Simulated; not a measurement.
# Te2Pd (layers cut from the bulk crystal): band gap by G0W0 on HSE06, part 2 of 2

Aim: the quasiparticle gap of Te2Pd (layers cut from the bulk crystal), starting from HSE06.

HSE06, then G0W0 on it, plane waves, PAW. Known limits of the many-body steps: not at the basis limit; coarse mesh for a sheet; no spin polarisation; d states lean on the start; no spin-orbit coupling.

So far. Step 2 (The starting point: HSE06): The gap is indirect, with the least direct gap 0.48 eV higher.

In doubt: masses and optical values from hybrid runs of this build are listed as unsure, which bears on the screening that GW takes from such a start.

## Step 3: G0W0 on the 6×6×1 mesh

Now the one-shot GW correction: screening in the RPA, then the self-energy of the levels asked for.

This step: G0W0 on HSE06, plane waves, PAW.

Contents of input.yaml:

```yaml
crystal:
  lattice:
    - [3.9732966514, 0.0, 0.0]
    - [-1.9866483257, 3.4409758369, 0.0]
    - [0.0, 0.0, 28.8]
  atoms:
    - { symbol: Te, position: [0.6666666667, 0.3333333333, 0.4514001764] }
    - { symbol: Pd, position: [0.0, 0.0, 0.5] }
    - { symbol: Te, position: [0.3333333333, 0.6666666667, 0.5485998236] }
  periodic: [true, true, false]
kpoints:
  mp_grid: { grid: [6, 6, 1] }
hamiltonian:
  xc: hse06
scf:
  occupations: { method: fixed }
gw:
  n_empty_bands: 217
  ecut_chi: 39
  qp_bands: [v2, c2]
  qp_kpoints: band_edges
  screening: { model: contour_deformation }
```

Run with:

```bash
dft run input.yaml --threads 4 --pin off --max-ram 17510MiB --backend cpu --events-out ev --progress --plain --runs-dir out
```

Numbers of over 12 decimals in the logs are rounded to 6 here.

The program printed:

```text
[...]
Crystal: 3 atoms, lattice volume = 393.754 Å³
Basis set: ecut = 420 eV, 7789 PW (Γ)
Bands: 30, of which v1, the nominal top of the filled ones, is band 25 counted from 1 (24 counted from 0)
Symmetry: 12 space group operations
[...]
k-points: 7 of 36
[...]
SCF iter   1: F=—  HF=-20933.465463 eV  |F-HF|=—  |Δ(HF+E_count)|=         —  Δρ=2.85e-3  dr2=4.64e-2  ethr=1.77e-3  ⟨swp⟩=15.1  Hψ=1045  notcnv=0
[...]
SCF iter   5: F=-20933.461350 eV  HF=-20933.461346 eV  |F-HF|=4.70e-6  |Δ(HF+E_count)|=   4.40e-5  Δρ=3.01e-5  dr2=3.02e-6  ethr=8.84e-8  ⟨swp⟩=4.7  Hψ=604  notcnv=0  defer=16
SCF 1 stopped early in 5 iterations: F = -20933.461350 eV  dr2 = 3.02e-6
[...]
Frozen-core exchange: fock
SCF iter   1: F=—  HF=-20944.842498 eV  |F-HF|=—  |Δ(HF+E_count)|=         —  Δρ=2.72e-3  dr2=3.69e-2  ethr=6.04e-8  ⟨swp⟩=15.4  Hψ=1394  notcnv=0
[...]
SCF iter   7: F=-20944.843186 eV  HF=-20944.843187 eV  |F-HF|=1.17e-7  |Δ(HF+E_count)|=   2.09e-5  Δρ=7.87e-6  dr2=5.20e-6  ethr=1.65e-8  ⟨swp⟩=4.3  Hψ=690  notcnv=0
SCF 2 stopped early in 7 iterations: F = -20944.843186 eV  dr2 = 5.20e-6
[...]
hybrid outer 1: dexx = +1.158e-2 eV, tail = 1.35e-4 eV
[...]
Frozen-core exchange: fock
SCF iter   1: F=—  HF=-20944.843674 eV  |F-HF|=—  |Δ(HF+E_count)|=         —  Δρ=5.42e-5  dr2=5.15e-6  ethr=1.35e-6  ⟨swp⟩=3.3  Hψ=481  notcnv=0
[...]
SCF iter   4: F=-20944.843676 eV  HF=-20944.843676 eV  |F-HF|=8.95e-10  |Δ(HF+E_count)|=   4.26e-8  Δρ=8.03e-7  dr2=2.42e-8  ethr=3.84e-10  ⟨swp⟩=4.6  Hψ=552  notcnv=0  defer=6
SCF 3 converged in 4 iterations: F = -20944.843676 eV  dr2 = 2.42e-8
[...]
NSCF: frozen V_eff on 7 k-points
Exchange-term sweep: 0 of 7 (spin, k) points
Exchange-term sweep: 1 of 7 (spin, k) points
Exchange-term sweep: 2 of 7 (spin, k) points
Exchange-term sweep: 3 of 7 (spin, k) points
Exchange-term sweep: 4 of 7 (spin, k) points
Exchange-term sweep: 5 of 7 (spin, k) points
Exchange-term sweep: 6 of 7 (spin, k) points
Exchange-term sweep: 7 of 7 (spin, k) points
G₀W₀ screening: q 1/7
[... further progress lines ...]
[...]
Free energy (F): -20944.843676 eV
Frozen-core exchange: fock
[...]
Internal energy: -20944.843676 eV  (E = F + TS)
E sigma→0 (E₀):  -20944.843676 eV
Fermi energy:    -4.814143 eV
[...]
--- Band table (eV; the first three rows and the last of 7) ---
  k-point 0: bands = [... 21 lower, -7.5792, -5.6857, -4.8141, -4.8141, -2.7656, -2.7656]
  k-point 1: bands = [... 21 lower, -7.8209, -6.1227, -5.3350, -5.2930, -4.1063, -2.9268]
  k-point 2: bands = [... 21 lower, -8.3833, -7.6728, -6.4678, -6.2260, -3.8765, -2.9874]
  k-point 6: bands = [... 21 lower, -9.2703, -7.7210, -7.4872, -7.4872, -3.9813, -3.9813]
  the weakly bound empty levels are not read free of the cell's end (exact_exchange)
  guard bands above this table: 3 of the run's 30 bands. The solve was not asked for them (output.publish_guard_bands: true or output.eigenvalues: true publishes all)
--- G₀W₀: contour deformation, 7 samples at zero and on the imaginary axis and 1 off it, 36 q-points, 217 empty bands' worth ---
  eigenvalues of the whole cell's RPA ε∞ on this k-mesh (on a slab, of 1 + 4πα/V) = 1.1806, 7.8507, 7.8507; static W/v taken at q = 0 is 0.337657
  bands read: the sum over 242 bands ends inside a degenerate multiplet in 1 slot, whose members it reads at an even weight; the widest, k=6: bands 242 to 243 (counted from 1) at 1/2 each
  gw.qp_kpoints: band_edges: 7 of 7 stored k-points solved, in 1 pass; an edge of the gap read off the rows below is read off those points alone
    ik  band        ε_KS         Σx   Σc(E_QP)       V_xc       Z   E_QP_lin       E_QP  E_QP is
     0    24     -4.8141   -15.7141     0.8611   -15.1956  0.7004    -4.4767    -4.4716  root
     0    25     -4.8141   -15.7141     0.8611   -15.1956  0.7004    -4.4767    -4.4716  root
     0    26     -2.7656   -16.2288    -2.3361   -19.2325  0.6719    -2.0856    -2.0979  root
     0    27     -2.7656   -16.2288    -2.3361   -19.2325  0.6719    -2.0856    -2.0979  root
     1    24     -5.3350   -16.9635     1.2952   -16.0637  0.6904    -4.9498    -4.9396  root
     1    25     -5.2930   -14.2153     1.0253   -13.3950  0.6888    -5.0903    -5.0880  root
     1    26     -4.1063   -15.3322    -1.9967   -17.9570  0.6993    -3.4433    -3.4782  root
     1    27     -2.9268   -15.1219    -2.5218   -18.2504  0.6727    -2.2946    -2.3201  root
     2    24     -6.4678   -17.3034     1.8012   -15.9200  0.6873    -6.0613    -6.0500  root
     2    25     -6.2260   -16.3167     1.4883   -15.1518  0.6755    -5.9073    -5.9025  root
     2    26     -3.8765   -14.8879    -2.1533   -17.6245  0.6886    -3.2641    -3.2933  root
     2    27     -2.9874   -14.9214    -2.6123   -18.1238  0.6801    -2.3747    -2.3974  root
     3    24     -7.1347   -15.8600     1.8334   -14.3864  0.6761    -6.7739    -6.7749  root
     3    25     -6.8224   -14.8608     1.6847   -13.4593  0.6819    -6.5406    -6.5392  root
     3    26     -3.4267   -15.4095    -2.5741   -18.5587  0.6600    -2.8227    -2.8516  root
     3    27     -2.9790   -15.1002    -2.6323   -18.3274  0.6571    -2.3831    -2.3841  root
     4    24     -6.8461   -20.2705     2.2741   -18.5284  0.6900    -6.3168    -6.3142  root
     4    25     -5.4559   -15.7125     1.2415   -14.7715  0.6888    -5.1606    -5.1554  root
     4    26     -3.9981   -14.1658    -2.2485   -16.9749  0.6935    -3.4068    -3.4375  root
     4    27     -3.6454   -14.5857    -2.3393   -17.5019  0.6823    -3.0420    -3.0685  root
     5    24     -7.3738   -19.3835     2.5668   -17.3150  0.6560    -6.8922    -6.8755  root
     5    25     -6.5478   -17.1111     1.8609   -15.6277  0.6773    -6.1791    -6.1702  root
     5    26     -4.0395   -14.3183    -2.2400   -17.1202  0.6921    -3.4498    -3.4775  root
     5    27     -3.4047   -14.7754    -2.6533   -17.9870  0.6569    -2.8270    -2.8465  root
     6    24     -7.4872   -22.3269     3.0843   -19.8721  0.6596    -6.8819    -6.8575  root
     6    25     -7.4872   -22.3269     3.0843   -19.8721  0.6596    -6.8819    -6.8575  root
     6    26     -3.9813   -14.1398    -2.3921   -17.0817  0.6872    -3.4019    -3.4315  root
     6    27     -3.9813   -14.1398    -2.3921   -17.0817  0.6872    -3.4019    -3.4315  root
```

The job ended after 6.2 min (4 threads of Arm Neoverse V1, shared host; peak memory 10 GiB; 23 min of CPU time).

Numbers from this step:

| Property | Result |
| --- | --- |
| bands summed | 242 |
| plane waves in the screening matrix | 209 |
| q-points in the mesh | 36 |
| G0W0 gap on the mesh | 0.9934 eV |
| k of the valence top | 0, 0, 0 |
| k of the conduction bottom | 0, 0.1667, 0 |
| starting gap on the mesh | 0.7078 eV |
| Z at the valence top | 0.7004 |
| Z at the conduction bottom | 0.6993 |
| least direct G0W0 gap on the computed points | 1.461 eV |

The gap on the mesh goes from 0.71 eV to 0.99 eV, a correction of +0.29 eV. Between the two edge states, bare exchange in place of the xc potential would open the gap by 3.14 eV, and correlation takes back 2.86 eV. The start differs from the 0.47 eV found before because this mesh misses an edge.

Limits: finite bands, cutoff and mesh; coarse mesh for a sheet; no spin polarisation; d states lean on the start; no spin-orbit coupling. v1 is the top filled band, c1 the lowest empty one. Levels before and after the correction, in eV, zero at the valence-band top of each column:

```tsv
	conduction bottom	valence top
HSE06	0.71	0.00
G0W0	0.99	0.00
```

```tsv
	level	occupation	energy (eV)
HSE06	Γ v2-v1	2	0.000
HSE06	Γ c1-c2	0	2.049
HSE06	(0 0.167 0) v2	2	-0.521
HSE06	(0 0.167 0) v1	2	-0.479
HSE06	(0 0.167 0) c1	0	0.708
HSE06	(0 0.167 0) c2	0	1.887
G0W0	Γ v2-v1	2	0.000
G0W0	Γ c1-c2	0	2.374
G0W0	(0 0.167 0) v2	2	-0.468
G0W0	(0 0.167 0) v1	2	-0.616
G0W0	(0 0.167 0) c1	0	0.993
G0W0	(0 0.167 0) c2	0	2.151
```

How the two edges are built up, in eV (the quasiparticle level is the starting level plus Σx plus Σc less Vxc):

```tsv
run	edge	start	Σx	Σc	Vxc	Z	QP
G0W0	valence top	-4.81	-15.71	0.86	-15.20	0.70	-4.47
G0W0	conduction bottom	-4.11	-15.33	-2.00	-17.96	0.70	-3.48
```

For a hybrid start, Vxc holds its share of exact exchange.

## Step 4: Results

| Quantity | Value |
| --- | --- |
| HSE06 gap | 0.47 eV, indirect |
| G0W0 gap on the mesh | 0.99 eV, from k = Γ to k = (0.000, 0.167, 0.000) |
| GW settings | 6×6×1 mesh, 217 empty bands, screening to 39 eV |
| known limits | not at the basis limit; coarse mesh for a sheet; no spin polarisation; d states lean on the start; no spin-orbit coupling |

The starting gap on the GW mesh lies 0.24 eV above that of the first step, which used other files or more points, so the gap over the zone is lower by roughly that much. The correction moves the gap on the mesh from 0.71 eV to 0.99 eV (+0.29 eV): the valence edge shifts by +0.34 eV and the conduction edge by +0.63 eV on the run's own scale; in a sheet such absolute shifts are far from their band limit. Z is 0.70 and 0.70 at the edges. The GW step took 6.2 min, about 6.8 times the 55 s of the HSE06 step. Bands and cutoff are finite, so the gap is not at the basis limit. The miss can reach some tenths of an eV and take either sign; the mesh is an error of its own. Mesh or cutoff lie under what a gap needs, so these runs test behaviour and cost; their gaps are not to be quoted. The mesh in the plane is coarse for a sheet; gap and any exciton binding can still move on denser ones. The runs have no spin polarisation. For a closed low-spin shell that is the natural state; where a d or f shell is open it is a constraint, and the gap is then not the crystal's own. With d states at the gap, one-shot GW leans hard on its start. The many-body steps are scalar-relativistic: spin-orbit coupling is not in them.

[Paths, hosts, dates, memory and timing lines, banners, echoed tables and standing remarks are left out of the program output.]

[Logs are printed without paths, hosts, clocks, repeated set-up lines and the standing remarks that a program may print on its own settings, such as how far it seeks lower states.]

[Runs of the session that timed out or met a known fault of the program may be left out.]

[Cells called generated may have been cut or substituted from an entry of the Crystallography Open Database or the Materials Project.]

[Hosts, paths, dates, database ids (printed as entryN), source tags and the programs' standing remarks are cut or masked in the printed files.]
